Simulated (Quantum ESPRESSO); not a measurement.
# Collinear magnetic orders of Ni3Sn2S2 with Quantum ESPRESSO, part 2 of 3

A self-consistent run ends on one state, which hangs on the start. Several orders of Ni3Sn2S2 are started in Quantum ESPRESSO and their energies compared.

Quantum ESPRESSO 7.5; PBE; plane waves with GBRV 1.5 PBE potentials, no spin-orbit coupling.

So far: Set-up; Run 1, typed as ferro +++.

## (3) Run 2 (ferri ++−)

The input, pw.in:

```
&CONTROL
  calculation = 'scf'
  prefix = 'pwscf'
  outdir = './tmp'
  pseudo_dir = './pseudo'
  disk_io = 'nowf'
  tprnfor = .true.
  tstress = .true.
/
&SYSTEM
  ibrav = 0
  celldm(1) = 8
  nat = 7
  ntyp = 4
  ecutwfc = 40
  ecutrho = 280
  nbnd = 60
  occupations = 'smearing'
  smearing = 'fd'
  degauss = 0.00734986
  nspin = 2
  starting_magnetization(1) = 0.0556
  starting_magnetization(2) = -0.0556
  starting_magnetization(3) = 0
  starting_magnetization(4) = 0
/
&ELECTRONS
  conv_thr = 1.4d-08
  electron_maxstep = 150
  mixing_beta = 0.3
/
ATOMIC_SPECIES
Ni1    58.6934 ni_pbe_v1.4.uspp.F.UPF
Ni2    58.6934 ni_pbe_v1.4.uspp.F.UPF
Sn    118.7100 sn_pbe_v1.4.uspp.F.UPF
S      32.0600 s_pbe_v1.4.uspp.F.UPF
CELL_PARAMETERS alat
   0.6448038326665    0.3722776663536    1.0368775865059
  -0.6448038326665    0.3722776663536    1.0368775865059
   0.0000000000000   -0.7445553327309    1.0368775865059
ATOMIC_POSITIONS crystal
Ni1     0.0000000000    0.5000000000    0.5000000000
Ni1     0.5000000000    0.0000000000    0.5000000000
Ni2     0.5000000000    0.5000000000    0.0000000000
Sn      0.5000000000    0.5000000000    0.5000000000
Sn      0.0000000000    0.0000000000    0.0000000000
S       0.2150000000    0.2150000000    0.2150000000
S       0.7850000000    0.7850000000    0.7850000000
K_POINTS automatic
8 8 8 0 0 0
```

Started as:

```
$ OMP_NUM_THREADS=1 mpirun -n 4 pw.x -nk 4 -in pw.in > pw.out
```

The program printed:

```text
[banner, memory and clock lines left out]
Program PWSCF v.7.5 starts

     Message from routine setup:
     using ibrav=0 with symmetry is DISCOURAGED, use correct ibrav instead

     bravais-lattice index     =            0
     lattice parameter (alat)  =       8.0000  a.u.
     unit-cell volume          =     764.6158 (a.u.)^3
     number of atoms/cell      =            7
     number of atomic types    =            4
     number of electrons       =        94.00
     number of Kohn-Sham states=           60
     kinetic-energy cutoff     =      40.0000  Ry
     charge density cutoff     =     280.0000  Ry
     scf convergence threshold =      1.4E-08
     mixing beta               =       0.3000
     number of iterations used =            8  plain     mixing
     Exchange-correlation=  SLA  PW   PBX  PBC
                           (   1   4   3   4   0   0   0)

     celldm(1)=   8.000000  celldm(2)=   0.000000  celldm(3)=   0.000000
     celldm(4)=   0.000000  celldm(5)=   0.000000  celldm(6)=   0.000000

     crystal axes: (cart. coord. in units of alat)
               a(1) = (   0.644804   0.372278   1.036878 )
               a(2) = (  -0.644804   0.372278   1.036878 )
               a(3) = (   0.000000  -0.744555   1.036878 )

     reciprocal axes: (cart. coord. in units 2 pi/alat)
               b(1) = (  0.775430  0.447695  0.321478 )
               b(2) = ( -0.775430  0.447695  0.321478 )
               b(3) = (  0.000000 -0.895389  0.321478 )

     PseudoPot. # 1 for Ni read from file:
     ni_pbe_v1.4.uspp.F.UPF
     Pseudo is Ultrasoft + core correction, Zval = 18.0

     PseudoPot. # 2 for Ni read from file:
     ni_pbe_v1.4.uspp.F.UPF
     Pseudo is Ultrasoft + core correction, Zval = 18.0

     PseudoPot. # 3 for Sn read from file:
     sn_pbe_v1.4.uspp.F.UPF
     Pseudo is Ultrasoft + core correction, Zval = 14.0

     PseudoPot. # 4 for S  read from file:
     s_pbe_v1.4.uspp.F.UPF
     Pseudo is Ultrasoft + core correction, Zval =  6.0

     atomic species   valence    mass     pseudopotential
     Ni1              18.00    58.69340     Ni( 1.00)
     Ni2              18.00    58.69340     Ni( 1.00)
     Sn               14.00   118.71000     Sn( 1.00)
     S                 6.00    32.06000     S ( 1.00)

     Starting magnetic structure
     atomic species   magnetization
     Ni1             0.056
     Ni2            -0.056
     Sn              0.000
     S               0.000

      4 Sym. Ops., with inversion, found

   Cartesian axes

     site n.     atom                  positions (alat units)
         1        Ni1    tau(   1) = (  -0.3224019  -0.1861388   1.0368776  )
         2        Ni1    tau(   2) = (   0.3224019  -0.1861388   1.0368776  )
         3        Ni2    tau(   3) = (   0.0000000   0.3722777   1.0368776  )
         4        Sn     tau(   4) = (   0.0000000  -0.0000000   1.5553164  )
         5        Sn     tau(   5) = (   0.0000000   0.0000000   0.0000000  )
         6        S      tau(   6) = (   0.0000000  -0.0000000   0.6687860  )
         7        S      tau(   7) = (  -0.0000000  -0.0000000   2.4418467  )

     number of k points=   150  Fermi-Dirac smearing, width (Ry)=  0.0073

     Number of k-points >= 100: set verbosity='high' to print them.

     Dense  grid:    60567 G-vectors     FFT dimensions: (  60,  60,  60)

     Smooth grid:    26127 G-vectors     FFT dimensions: (  45,  45,  45)

     Check: negative core charge=   -0.000007
     Generating pointlists ...
     new r_m :   0.2160 (alat units)  1.7276 (a.u.) for type    1
     new r_m :   0.2160 (alat units)  1.7276 (a.u.) for type    2
     new r_m :   0.2633 (alat units)  2.1062 (a.u.) for type    3
     new r_m :   0.2160 (alat units)  1.7276 (a.u.) for type    4

     Initial potential from superposition of free atoms

     starting charge      85.9998, renormalised to      94.0000
     Starting wfcs are   65 randomized atomic wfcs

     Self-consistent Calculation

     iteration #  1     ecut=    40.00 Ry     beta= 0.30
     Davidson diagonalization with overlap
     ethr =  1.00E-02,  avg # of iterations =  7.4

     total energy              =   -1347.15842565 Ry
     estimated scf accuracy    <     151.96708372 Ry

     total magnetization       =     0.13 Bohr mag/cell
     absolute magnetization    =     0.52 Bohr mag/cell

     iteration #  2     ecut=    40.00 Ry     beta= 0.30
     Davidson diagonalization with overlap
     ethr =  1.00E-02,  avg # of iterations =  3.3

     total energy              =   -1395.51325782 Ry
     estimated scf accuracy    <      70.29053093 Ry

     total magnetization       =     0.05 Bohr mag/cell
     absolute magnetization    =     0.15 Bohr mag/cell

     [... further iterations left out ...]

     iteration # 18     ecut=    40.00 Ry     beta= 0.30
     Davidson diagonalization with overlap
     ethr =  8.55E-11,  avg # of iterations =  2.5

     total energy              =   -1396.69510331 Ry
     estimated scf accuracy    <       0.00000004 Ry

     total magnetization       =     0.00 Bohr mag/cell
     absolute magnetization    =     0.00 Bohr mag/cell

     iteration # 19     ecut=    40.00 Ry     beta= 0.30
     Davidson diagonalization with overlap
     ethr =  3.80E-11,  avg # of iterations =  2.4

     Magnetic moment per site  (integrated on atomic sphere of radius R)
     atom   1 (R=0.216)  charge= 16.1312  magn=  0.0002
     atom   2 (R=0.216)  charge= 16.1312  magn=  0.0002
     atom   3 (R=0.216)  charge= 16.1312  magn=  0.0004
     atom   4 (R=0.263)  charge= 11.4006  magn=  0.0000
     atom   5 (R=0.263)  charge= 11.4117  magn= -0.0000
     atom   6 (R=0.216)  charge=  3.5681  magn=  0.0000
     atom   7 (R=0.216)  charge=  3.5681  magn=  0.0000

     End of self-consistent calculation

     Number of k-points >= 100: set verbosity='high' to print the bands.

     the Fermi energy is    13.2385 ev

!    total energy              =   -1396.69510337 Ry
     estimated scf accuracy    <          9.3E-09 Ry
     smearing contrib. (-TS)   =      -0.00909908 Ry
     internal energy E=F+TS    =   -1396.68600429 Ry

     The total energy is F=E-TS. E is the sum of the following terms:
     one-electron contribution =    -952.79145617 Ry
     hartree contribution      =     533.53738033 Ry
     xc contribution           =    -210.00075133 Ry
     ewald contribution        =    -767.43117712 Ry

     total magnetization       =     0.00 Bohr mag/cell
     absolute magnetization    =     0.00 Bohr mag/cell

     convergence has been achieved in  19 iterations

     Forces acting on atoms (cartesian axes, Ry/au):

     atom    1 type  1   force =     0.00000000    0.00000000    0.00000000
     atom    2 type  1   force =     0.00000000    0.00000000    0.00000000
     atom    3 type  2   force =     0.00000000    0.00000000    0.00000000
     atom    4 type  3   force =     0.00000000    0.00000000    0.00000000
     atom    5 type  3   force =     0.00000000    0.00000000    0.00000000
     atom    6 type  4   force =    -0.00000000   -0.00000013    0.02704491
     atom    7 type  4   force =     0.00000000    0.00000013   -0.02704491

     Total force =     0.038247     Total SCF correction =     0.000018

     Computing stress (Cartesian axis) and pressure

          total   stress  (Ry/bohr**3)                   (kbar)     P=       -5.62
  -0.00002792  -0.00000000   0.00000000           -4.11       -0.00        0.00
   0.00000000  -0.00002788   0.00000002            0.00       -4.10        0.00
   0.00000000   0.00000002  -0.00005887            0.00        0.00       -8.66
```

It took 13 min on 4 MPI ranks of Arm Neoverse V1, shared host; peak memory 1.5 GiB.

Spin moment in the atom's sphere by atom:

```
atom  spin moment in the atom's sphere (μB)
 Ni1                                 0.0002
 Ni2                                 0.0002
 Ni3                                 0.0004
 Sn4                                 0.0000
 Sn5                                 0.0000
  S6                                 0.0000
  S7                                 0.0000
```

Read from the output:

```
smearing term TS       : 0.1238 eV
pressure               : -0.5623 GPa
magnetization          : 0 μB
absolute magnetization : 0 μB
final state            : non-magnetic
```

## (4) Run 3 (antiferro q=(0,0,1/2) +−−++−)

The cell is doubled to 14 atoms to hold this order. The wavevector q is in fractions of the reciprocal vectors of the crystal's primitive cell, as the cells of these inputs are built from it; moments change sign between cells as cos(2π q·R).

The input, pw.in:

```
&CONTROL
  calculation = 'scf'
  prefix = 'pwscf'
  outdir = './tmp'
  pseudo_dir = './pseudo'
  disk_io = 'nowf'
  tprnfor = .true.
  tstress = .true.
/
&SYSTEM
  ibrav = 0
  celldm(1) = 8
  nat = 14
  ntyp = 4
  ecutwfc = 40
  ecutrho = 280
  nbnd = 115
  occupations = 'smearing'
  smearing = 'fd'
  degauss = 0.00734986
  nspin = 2
  starting_magnetization(1) = 0.0556
  starting_magnetization(2) = -0.0556
  starting_magnetization(3) = 0
  starting_magnetization(4) = 0
/
&ELECTRONS
  conv_thr = 2.8d-08
  electron_maxstep = 150
  mixing_beta = 0.3
/
ATOMIC_SPECIES
Ni1    58.6934 ni_pbe_v1.4.uspp.F.UPF
Ni2    58.6934 ni_pbe_v1.4.uspp.F.UPF
Sn    118.7100 sn_pbe_v1.4.uspp.F.UPF
S      32.0600 s_pbe_v1.4.uspp.F.UPF
CELL_PARAMETERS alat
   0.6448038326665    0.3722776663536    1.0368775865059
  -0.6448038326665    0.3722776663536    1.0368775865059
   0.0000000000000   -1.4891106654618    2.0737551730117
ATOMIC_POSITIONS crystal
Ni1     0.0000000000    0.5000000000    0.2500000000
Ni2     0.0000000000    0.5000000000    0.7500000000
Ni2     0.5000000000    0.0000000000    0.2500000000
Ni1     0.5000000000    0.0000000000    0.7500000000
Ni1     0.5000000000    0.5000000000    0.0000000000
Ni2     0.5000000000    0.5000000000    0.5000000000
Sn      0.5000000000    0.5000000000    0.2500000000
Sn      0.5000000000    0.5000000000    0.7500000000
Sn      0.0000000000    0.0000000000    0.0000000000
Sn      0.0000000000    0.0000000000    0.5000000000
S       0.2150000000    0.2150000000    0.1075000000
S       0.2150000000    0.2150000000    0.6075000000
S       0.7850000000    0.7850000000    0.3925000000
S       0.7850000000    0.7850000000    0.8925000000
K_POINTS automatic
8 8 4 0 0 0
```

The program printed:

```text
     [... lines left out ...]
Program PWSCF v.7.5 starts
     [... lines left out ...]
     number of atoms/cell      =           14
     [... lines left out ...]
     number of electrons       =       188.00
     number of Kohn-Sham states=          115
     kinetic-energy cutoff     =      40.0000  Ry
     charge density cutoff     =     280.0000  Ry
     scf convergence threshold =      2.8E-08
     [... lines left out ...]
      2 Sym. Ops. (no inversion) found
     [... lines left out ...]
     number of k points=    78  Fermi-Dirac smearing, width (Ry)=  0.0073
     [... lines left out ...]
     iteration # 22     ecut=    40.00 Ry     beta= 0.30
     [... lines left out ...]
     Magnetic moment per site  (integrated on atomic sphere of radius R)
     atom   1 (R=0.216)  charge= 16.1312  magn=  0.0000
     atom   2 (R=0.216)  charge= 16.1312  magn= -0.0000
     atom   3 (R=0.216)  charge= 16.1312  magn= -0.0000
     atom   4 (R=0.216)  charge= 16.1312  magn=  0.0000
     atom   5 (R=0.216)  charge= 16.1312  magn=  0.0001
     atom   6 (R=0.216)  charge= 16.1312  magn= -0.0001
     atom   7 (R=0.263)  charge= 11.4006  magn= -0.0000
     atom   8 (R=0.263)  charge= 11.4006  magn= -0.0000
     atom   9 (R=0.263)  charge= 11.4117  magn= -0.0000
     atom  10 (R=0.263)  charge= 11.4117  magn=  0.0000
     atom  11 (R=0.216)  charge=  3.5681  magn=  0.0000
     atom  12 (R=0.216)  charge=  3.5681  magn= -0.0000
     atom  13 (R=0.216)  charge=  3.5681  magn= -0.0000
     atom  14 (R=0.216)  charge=  3.5681  magn=  0.0000
     [... lines left out ...]
     the Fermi energy is    13.2385 ev
!    total energy              =   -2793.39020675 Ry
     estimated scf accuracy    <          3.6E-09 Ry
     smearing contrib. (-TS)   =      -0.01819843 Ry
     [... lines left out ...]
     total magnetization       =    -0.00 Bohr mag/cell
     absolute magnetization    =     0.00 Bohr mag/cell
     convergence has been achieved in  22 iterations
     [... lines left out ...]
     Total force =     0.054089     Total SCF correction =     0.000172
     [... lines left out ...]
          total   stress  (Ry/bohr**3)                   (kbar)     P=       -5.68
     [... lines left out ...]
```

The job ended after 39 min (4 MPI ranks; peak memory 2.8 GiB).

Spin moment in the atom's sphere by atom:

```
atom  spin moment in the atom's sphere (μB)
 Ni1                                 0.0000
 Ni2                                 0.0000
 Ni3                                 0.0000
 Ni4                                 0.0000
 Ni5                                 0.0001
 Ni6                                -0.0001
 Sn7                                 0.0000
 Sn8                                 0.0000
 Sn9                                 0.0000
Sn10                                 0.0000
 S11                                 0.0000
 S12                                 0.0000
 S13                                 0.0000
 S14                                 0.0000
```

Numbers from this step:

```yaml
smearing_term_ts: 0.2476 eV
pressure: -0.568 GPa
magnetization: 0 μB
absolute_magnetization: 0 μB
final_state: non-magnetic
```

(Part 2 of 3 ends here.)

[Logs and program files are shortened in this print: banners, set-up blocks, solver, clock and traceback lines can be left out without a mark of their own.]

[Logs are printed without paths, hosts, clocks, repeated set-up lines and the standing remarks that a program may print on its own settings, such as how far it seeks lower states.]

[Hosts, paths, dates, database ids (printed as entryN), source tags and the programs' standing remarks are cut or masked in the printed files.]

[Where a cell is said to come from a database of computed structures, the database is the Materials Project.]
